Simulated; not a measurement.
Records of electronic-structure calculations.

```cif
data_hf
_symmetry_space_group_name_H-M 'P6_3/mmc'
_symmetry_Int_Tables_number 194
_cell_length_a 3.1595
_cell_length_b 3.1595
_cell_length_c 4.9980
_cell_angle_alpha 90.000
_cell_angle_beta 90.000
_cell_angle_gamma 120.000
_cell_volume 43.21
loop_
_atom_site_label
_atom_site_type_symbol
_atom_site_symmetry_multiplicity
_atom_site_Wyckoff_symbol
_atom_site_fract_x
_atom_site_fract_y
_atom_site_fract_z
_atom_site_occupancy
Hf1 Hf 2 c 0.33333 0.66667 0.25000 1
_calc_subject 'Lattice dynamics of Hf (P6_3/mmc, 2 atoms in the cell)'
_calc_method 'DFT PBEsol, scalar-relativistic, plane waves, PAW'
_calc_program 'unnamed code'
_calc_settings_of_one_run 'cutoff 420 eV, 18×18×10 k-mesh, Methfessel-Paxton occupations, smearing width 0.2 eV'
_calc_cost '3 runs, 95 s in all on 4 threads of Arm Neoverse V1, shared host (the runs of this entry)'
_calc_notes 'With no gap, or one that is small against the smearing, the frequencies hang on the k mesh and the smearing, most of all near Kohn anomalies. Spin-orbit coupling is left out, which can matter for the heavy elements here. These are harmonic frequencies at zero temperature: anharmonic shifts, linewidths and thermal expansion are left out.'
_calc_space_group_after_relaxation_within_0p01_a 'P6_3/mmc'
_calc_volume_per_atom '21.6 Å³'
_calc_electronic_character 'no gap on this mesh'
_calc_highest_optical_mode_at_the_zone_centre_no_lo_to_term '103 cm⁻¹'
_calc_lowest_optical_zone_centre_mode '79.1 cm⁻¹'
_calc_imaginary_modes_at_gamma_the_only_wavevector_solved 'none'
```

[Logs are printed without paths, hosts, clocks, repeated set-up lines and the standing remarks that a program may print on its own settings, such as how far it seeks lower states.]

[Hosts, paths, dates, database ids (printed as entryN), source tags and the programs' standing remarks are cut or masked in the printed files.]
